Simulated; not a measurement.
# Charge state −2 of Pt_Si in Si3N4 (P6_3/m), part 2 of 2

How does the lattice of Si3N4 (P6_3/m) respond to Pt_Si at charge −2, and which states lie at the filling edge? The model is a cell of 126 host atoms with 1 Si taken out and 1 Pt put in.

Plane-wave PAW DFT, PBEsol; relaxation and single points of a defect supercell at fixed charge in a uniform background.

So far: Set-up; Relaxing the atoms, PBEsol.

### 3. Single point

Level of this step: plane-wave PAW DFT, PBEsol; single point of a charged defect supercell on the structure relaxed with PBEsol; PAW set soft_1.

The relaxed structure is kept and the sampling changed to a 2×2×2 shifted mesh. This run also reports how far each state near the gap is spread, and the spin density at the nuclei.

The sampling is now a 2×2×2 shifted mesh.

Input file qm2_M2.point/input.yaml:

```yaml
crystal:
  checkpoint: "../qm2_M2.relax.run"
  host: checkpoint
total_charge: -2
basis:
  ecutwfc: 420
  xc_grid: 2
hamiltonian:
  xc: pbesol
  pseudopotentials: { kind: paw, paw: { folder: soft_1 }, xc_functional: pbe }
kpoints:
  mp_grid: { grid: [2, 2, 2], shift: [0.5, 0.5, 0.5] }
magnetization:
  spin_polarized: true
  initial_magnetization: 2
  spin_locking: { lock_magnetization: hard }
scf:
  occupations: { method: fermi_dirac, width: 0.01 }
  max_iter: 80
output:
  forces: true
  eigenvalues: true
  charged_corrections:
    epsilon: [4.29, 4.29, 4.37]
    static_epsilon: [8.29, 8.29, 8.25]
    defect_position: [0.352834, 0.473222, 0.583333]
  eigenstates: { localisation: true }
  populations: true
  efg: {}
checkpoint:
  read: "../qm2_M2.relax.run"
  write: "../qm2_M2.point.run"
  compress: false
  write_wavefunctions: false
  write_every: 100000
```

On the command line:

```console
$ dft run input.yaml --threads 4 --pin off --max-ram 15073MiB --backend cpu --events-out ev --progress --plain --runs-dir out
```

Numbers of over 12 decimals in the logs are rounded to 6 here.

Output:

```text
[...]
crystal.checkpoint: the structure is that of <dir>, a `relax` run, at its step 16: its result, under pbesol at a charge of -2 e; 126 atoms read, 0 with a starting moment; crystal.structure_sha256 for this input is
Pt: output.efg is read without spin–orbit coupling, which moves field gradients at and beside such atoms by some per cent and up to a factor of two; PAW files take it under magnetization.noncollinear and magnetization.spin_orbit
[...]
Crystal: 126 atoms, lattice volume = 1318.628 Å³
Basis set: ecut = 420 eV, 25805 PW (Γ), exchange–correlation on 180×180×120 points (8 copies of the dense FFT grid, shifted against one another)
Bands: 423, of which v1, the nominal top of the filled ones, is band 296 counted from 1 (295 counted from 0)
Symmetry: 1 space group operations
[...]
k-points: 4 of 8 (time reversal used)
[...]
Stability of the state it starts from, as read at its close in the collinear treatment: not read negative (Ritz values of 1 − χ₀K, real part plus size of imaginary part, from 1.1 to 1.5, by its mixing steps under no symmetry); [...]
Starting moments: Σ|m| = 2 μB on 126 of 126 sites; this step starts from the density that it was given
[...]
iter 1 solved again at ethr=1.78e-7 eV; its pass at ethr=3.10e-3 eV (dr2=1.05e-3 eV) is discarded
[...]
SCF iter   5: F=-72699.844466 eV  HF=-72699.844466 eV  |F-HF|=4.00e-9  |Δ(HF+E_count)|=   2.00e-8  Δρ=5.08e-7 (↑4.55e-7 ↓5.08e-7)  dr2=1.56e-8  dr2_m=2.27e-10  M=2.000 μB ∫|m|=2.058 μB  ethr=8.58e-12  ⟨swp⟩=4.0  Hψ=8152  notcnv=0
SCF 1 converged in 5 iterations: F = -72699.844466 eV  dr2 = 1.56e-8
[...]
SCF converged after 5 iterations
Magnetization: 2.0000 μB (297.0000 up, 295.0000 down)
Absolute magnetization: 2.0594 μB (∫|ρ↑−ρ↓|, with the PAW one-centre terms)
[...]
Per-site moments (μB) at R_I (Å): [(0.000103205, 0.712258), (0.00430789, 0.701403), (2.5504995717402558e-5, 0.712124), [... 123 left out ...]
Free energy (F): -72699.844466 eV
[...]
Internal energy: -72699.844466 eV  (E = F + TS)
E sigma→0 (E₀):  -72699.844466 eV
Fermi energy:    10.089808 (↑ 11.362109, ↓ 9.865725) eV
[...]
--- Forces (eV/Å), atoms counted from 1 ---
  atom   1  Si     0.00051490    -0.00057063     0.00118343
  atom   2  Si     0.00252479     0.00412161     0.00140208
  [... 41 atoms left out ...]
  atom  44  Pt     0.00572587    -0.00133897    -0.00427378
  [... 4 atoms left out ...]
  atom  49  Si     0.00243427    -0.00154804    -0.00111761
  [... 2 atoms left out ...]
  atom  52  Si     0.00019827     0.00196986    -0.00091723
  [... 3 atoms left out ...]
  atom  56  Si     0.00149139    -0.00079631     0.00079310
  [... 5 atoms left out ...]
  atom  62  N     -0.00729428     0.00245857    -0.00148216
  [... 4 atoms left out ...]
  atom  67  N     -0.00522007    -0.00430671    -0.00254085
  [... 3 atoms left out ...]
  atom  71  N      0.00197535    -0.00788969    -0.00123358
  [... 14 atoms left out ...]
  atom  86  Si     0.00053045     0.00093973     0.00329486
  [... 26 atoms left out ...]
  atom 113  N      0.00474295    -0.00001481     0.00153578
  [... 13 atoms left out ...]
  max |Σ_I F_I| component: 3.08e-5 eV/Å
--- PAW observables at the nuclei: V_zz in 10²¹ V/m², potentials from the cell's mean, atoms counted from 1 ---
  [... 2 lines on atoms farther from the defect left out ...]
  atom   2  Si V_zz =    -1.994164   η = 0.9677   by run symmetry: allowed
            electrostatic potential = -1360.478924 V   contact ρ = 12820.206288 e/Å³   contact ρ_s (e/Å³): all electrons -0.022953, valence -0.015022
  [... 82 lines on atoms farther from the defect left out ...]
  atom  44  Pt V_zz =   -31.711487   η = 0.6801   by run symmetry: allowed
[...]
atom  49  Si V_zz =    -3.145385   η = 0.3891   by run symmetry: allowed
[...]
atom  52  Si V_zz =    -3.360247   η = 0.7551   by run symmetry: allowed
[...]
atom  56  Si V_zz =    -3.160339   η = 0.3020   by run symmetry: allowed
[...]
atom  62  N  V_zz =    -5.315701   η = 0.3916   by run symmetry: allowed
[...]
atom  67  N  V_zz =    -3.833226   η = 0.3686   by run symmetry: allowed
[...]
atom  71  N  V_zz =    +2.442729   η = 0.9558   by run symmetry: allowed
[...]
atom  86  Si V_zz =    -2.700288   η = 0.4654   by run symmetry: allowed
[...]
atom 113  N  V_zz =    -4.205504   η = 0.4275   by run symmetry: allowed
[...]
F Makov-Payne    = n/a  (the rows are of the electrons' constant alone; dft place-levels tells what screens the charge)
[...]
--- Band table (eV; the first three rows and the last of 8) ---
[...]
[... further k-points left out ...]
--- Löwdin populations: 126 sites ---
  site symbol       q [e]    m [muB]
     0     Si      2.6531     0.0002
     1     Si      2.7701     0.0201
  [... 41 atoms left out ...]
    43     Pt     17.1364     0.9055
  [... 4 atoms left out ...]
    48     Si      2.6947     0.0206
  [... 2 atoms left out ...]
    51     Si      2.6758     0.0012
  [... 3 atoms left out ...]
    55     Si      2.6781     0.0077
  [... 5 atoms left out ...]
    61      N      5.9007     0.2680
  [... 4 atoms left out ...]
    66      N      5.8993     0.1495
  [... 3 atoms left out ...]
    70      N      5.8862     0.1228
  [... 14 atoms left out ...]
    85     Si      2.6668    -0.0002
  [... 26 atoms left out ...]
   112      N      5.9202     0.1862
  [... 13 atoms left out ...]
  spilling = 0.014082 (of n_electrons = 592.000000)
```

Run time: 8 min. Hardware: 4 threads of Arm Neoverse V1, shared host; peak memory 10 GiB; 32 min of CPU time.

In the SCF lines HF is the Harris–Foulkes energy and dr2 the Hartree energy of the density residual, in eV; the loop may stop once dr2 is under the threshold and the program's other checks hold. Hψ counts applications of the Hamiltonian.

Under PBEsol at a 2×2×2 shifted mesh the largest force component on this structure is 0.01 eV/Å.

States next to the filling edge at the first k-point, on the run's own zero (eigenstates.tsv). The participation number counts the atoms that a state is spread over, of 126; bands count from 0.

```
spin  band  energy (eV)  occupation  participation  largest share on  share
down   289        7.925        1.00           46.0               N20   0.06
down   290        8.040        1.00           36.3               N24   0.08
down   291        8.209        1.00           13.0               N62   0.21
down   292        8.878        1.00            4.1              Pt44   0.44
down   293        9.227        1.00            4.5              Pt44   0.42
down   294        9.513        1.00            4.6              Pt44   0.43
down   295       10.223        0.00            4.5              Pt44   0.43
down   296       10.706        0.00            3.9              Pt44   0.47
down   297       12.783        0.00           91.5               Si3   0.02
down   298       12.849        0.00          101.4              Si53   0.02
down   299       12.892        0.00           90.3              Si13   0.03
  up   291        8.113        1.00           19.2               N62   0.14
  up   292        8.630        1.00            5.1              Pt44   0.38
  up   293        8.993        1.00            5.1              Pt44   0.38
  up   294        9.245        1.00            5.1              Pt44   0.40
  up   295        9.596        1.00            4.9              Pt44   0.41
  up   296        9.960        1.00            4.6              Pt44   0.43
  up   297       12.779        0.00           92.2               Si3   0.02
  up   298       12.841        0.00          102.9              Si53   0.02
  up   299       12.886        0.00           90.3              Si13   0.03
  up   300       12.998        0.00           68.8              Si51   0.04
  up   301       13.059        0.00           71.7               Si3   0.03
```

Under PBEsol at the first k-point of a 2×2×2 shifted mesh, the highest filled state is spin up, spread over 5 of 126 atoms, and the lowest empty one, 0.26 eV above it, is spin down, spread over 5 of 126 atoms.

Valence electrons by atom (Löwdin), nearest atoms first, with the excess over far atoms of the same element, which can also hold differences between inequivalent host sites (the log counts sites from 0):

| atom | distance from the centre (Å) | electrons | excess |
| --- | --- | --- | --- |
| Pt44 | 0.40 | 17.136 | - |
| N62 | 1.85 | 5.901 | -0.012 |
| N113 | 1.92 | 5.920 | 0.008 |
| N67 | 1.97 | 5.899 | -0.013 |
| N71 | 2.29 | 5.886 | -0.026 |
| Si86 | 2.90 | 2.667 | 0.013 |
| Si2 | 2.90 | 2.770 | 0.117 |
| Si52 | 2.99 | 2.676 | 0.022 |

The largest moments in the atoms' spheres: Pt44 0.62, N62 0.15, N113 0.10, N71 0.09, N67 0.08, N77 0.02 μB.

Isotropic hyperfine couplings from the contact spin densities (Fermi contact term with core polarisation, no dipolar part), the largest:

```
atom  isotope  distance from the centre (Å)  contact spin density (e/Å³)  A (MHz)
Pt44    195Pt                          0.40                         7.31    528.0
 N62      14N                          1.85                         1.24     29.8
N113      14N                          1.92                        0.533     12.8
 Si7     29Si                          5.12                        0.122     -8.1
 N67      14N                          1.97                        0.256      6.1
 N25      14N                          3.39                        0.218      5.2
 N77      14N                          3.34                        0.183      4.4
Si51     29Si                          5.60                       0.0598     -3.9
 N76      14N                          4.47                        0.130      3.1
Si91     29Si                          3.15                      -0.0429      2.8
```

From the caveats of place-levels on the PBEsol run of this state at a 2×2×2 shifted mesh, each cut to its opening words:

- charge −2 (2 μB): it parts from the run that its charge is read beside by 2 carriers, of which the mean alone is read, by its potential at epsilon [4.29, 4.29, 4.37], taken for [...]
- charge −2 (2 μB): the far atoms show a dipole or second moment of the defect's charge, for which the correction takes or leaves out 0.053 eV: further moments aren't read, and [...]
- charge −2 (2 μB): flagged: stability check not made

### 4. Outcome

| Quantity | Value |
| --- | --- |
| charge | −2 |
| total moment | 2.00 μB, locked in the input |
| energy over the lowest state of this charge, uncorrected | 0.33 eV |
| energy gained in the first finished relaxation of this state as set up | 11.96 eV, from the randomly displaced start |
| largest displacement from the ideal sites | 0.71 Å |
| neighbours of Pt44 | N 1.99, N 2.01, N 2.08, N 2.13, Si 2.62, Si 2.86 Å |
| correction by place-levels, image charge and alignment (PBEsol) | 0.41 eV |
| move of Pt44 off its site | 0.39 Å |
| highest filled state at the first k-point | spin up, spread over 5 of 126 atoms |
| lowest empty state at the first k-point | 0.26 eV above it, spin down, spread over 5 of 126 atoms |
| largest contact hyperfine coupling | 528 MHz (195Pt, Pt44) |

**Reading.** At charge −2 the cell relaxes by 11.96 eV from its start (a figure that depends in part on that start) in its first finished relaxation; after the last one (PBEsol) atoms stand up to 0.71 Å from the ideal sites; at the first k-point the highest filled state is spread over 5 of 126 atoms and the lowest empty one lies 0.26 eV above it. place-levels (PBEsol) holds charge −2 at 0 μB (lowest) and 2 μB (0.33 eV over the lowest), and puts (−1/−2) at 2.33 eV above the valence top, with a gap of 4.19 eV. Another run of this charge, with another spin or start, lies 0.33 eV lower under PBEsol at a 2×2×2 shifted mesh, so this is not the ground state. The energy fell by 11.963 eV from the randomly displaced start; against the sites as typed, N71 ends farthest off, by 0.71 Å, once the mean shift is taken out. Limits: the images are only 8.7 Å apart; PBEsol makes the gap too small and tends to spread out bound carriers; spin–orbit coupling, which can matter with heavy atoms, is left out.

[Logs are printed without paths, hosts, clocks, repeated set-up lines and the standing remarks that a program may print on its own settings, such as how far it seeks lower states.]

[Hosts, paths, dates, database ids (printed as entryN), source tags and the programs' standing remarks are cut or masked in the printed files.]

[A defect's name tells the site on which it was built; relaxed atoms can leave that site.]

[For some hosts the program warned that the k-mesh of the response run may be too coarse for force constants and the static dielectric constant; such warnings are not shown here.]
